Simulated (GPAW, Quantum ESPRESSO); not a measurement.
A computed O K-edge spectrum of one site in a crystal of Mo, Na and O, with its zero at a photon energy of about 525.7 eV (raw 534.5 eV, less 8.8 eV of added terms; LDA puts this hole about 4 eV below PBE, itself good to a few eV). Method: Quantum ESPRESSO XSpectra, LDA, full core hole (charged cell) in a small cell, dipole transitions, broadening that rises with energy.

Energy from the lowest empty level; intensity scaled to a mean of 1 over the first 20 eV:

```
E (eV)  intensity
  -2.0       0.10
  -1.5       0.16
  -1.0       0.29
  -0.5       0.74
   0.0       2.90
   0.5       1.42
   1.0       1.26
   1.5       2.76
   2.0       1.97
   2.5       0.73
   3.0       0.58
   3.5       0.58
   4.0       0.55
   4.5       0.68
   5.0       0.86
   5.5       0.91
   6.0       0.93
   6.5       1.01
   7.0       1.10
   7.5       1.26
   8.0       1.37
   8.5       1.37
   9.0       1.26
   9.5       1.12
  10.0       1.00
  10.5       0.88
  11.0       0.78
  11.5       0.71
  12.0       0.68
  12.5       0.69
  13.0       0.73
  13.5       0.79
  14.0       0.85
  14.5       0.90
  15.0       0.92
  15.5       0.92
  16.0       0.89
  16.5       0.85
  17.0       0.81
  17.5       0.79
  18.0       0.77
  18.5       0.75
  19.0       0.73
  19.5       0.73
  20.0       0.72
  20.5       0.72
  21.0       0.73
  21.5       0.75
  22.0       0.76
  22.5       0.78
  23.0       0.80
  23.5       0.81
  24.0       0.83
  24.5       0.83
  25.0       0.83
  25.5       0.82
  26.0       0.80
  26.5       0.77
  27.0       0.75
  27.5       0.72
  28.0       0.70
  28.5       0.69
  29.0       0.67
  29.5       0.66
  30.0       0.65
  30.5       0.64
  31.0       0.63
  31.5       0.62
  32.0       0.61
```

**Question.** Which coordination does this site have?

A K edge sees empty p states; the first features are O p mixed into the empty d states of the Mo neighbours, and the broad ones above probably into the cations' higher empty bands. It is atom 7 of Na2MoO4 (Fd-3m), with 1 Mo at 1.77 Å (terminal, site symmetry 3m). Its main maxima below 24 eV lie at 0.2 eV (3.05), 1.6 eV (2.83), 8.3 eV (1.38) and 15.1 eV (0.92). A near-edge spectrum doesn't fix the structure by itself; it is matched against candidates. The holes are only 6.4 Å apart, so the shape is probably not converged with cell size; no larger cell was run here. The structure is a published determination, not relaxed.

Wall times of the underlying runs (LDA, Na2MoO4, 14 atoms, cutoff 62 Ry), on shared hosts:

| program | run | k-mesh | core hole | hardware | wall time |
| --- | --- | --- | --- | --- | --- |
| Quantum ESPRESSO's pw.x | SCF | 5×5×5 | – | 4 MPI ranks of Arm Neoverse V2 | 93 s |
| Quantum ESPRESSO's pw.x | SCF | 4×4×4 | FCH | 4 MPI ranks of Arm Neoverse V2 | 91 s |
| Quantum ESPRESSO's xspectra.x | a stored spectrum broadened anew | 4×4×4 | FCH | 1 thread of Arm Neoverse V2 | 1.8 s |

Each time is that of one step. Some steps read the files of earlier runs, which need not all be listed here.

[Banner, clock and machine lines of the logs are left out without a mark of their own.]

[Logs are printed without paths, hosts, clocks, repeated set-up lines and the standing remarks that a program may print on its own settings, such as how far it seeks lower states.]

[Hosts, paths, dates, database ids (printed as entryN), source tags and the programs' standing remarks are cut or masked in the printed files.]

[Lists of maxima count a maximum above −3 eV only where it reaches 4 % of the highest in the window and stands out from its surroundings by 2 % of it (1.5 % where it reaches 55 %); shoulders and weaker maxima are passed over, and of the rest the first, up to two pre-edge ones and the few strongest are named.]

[This study's Quantum ESPRESSO runs used version 7.5.]
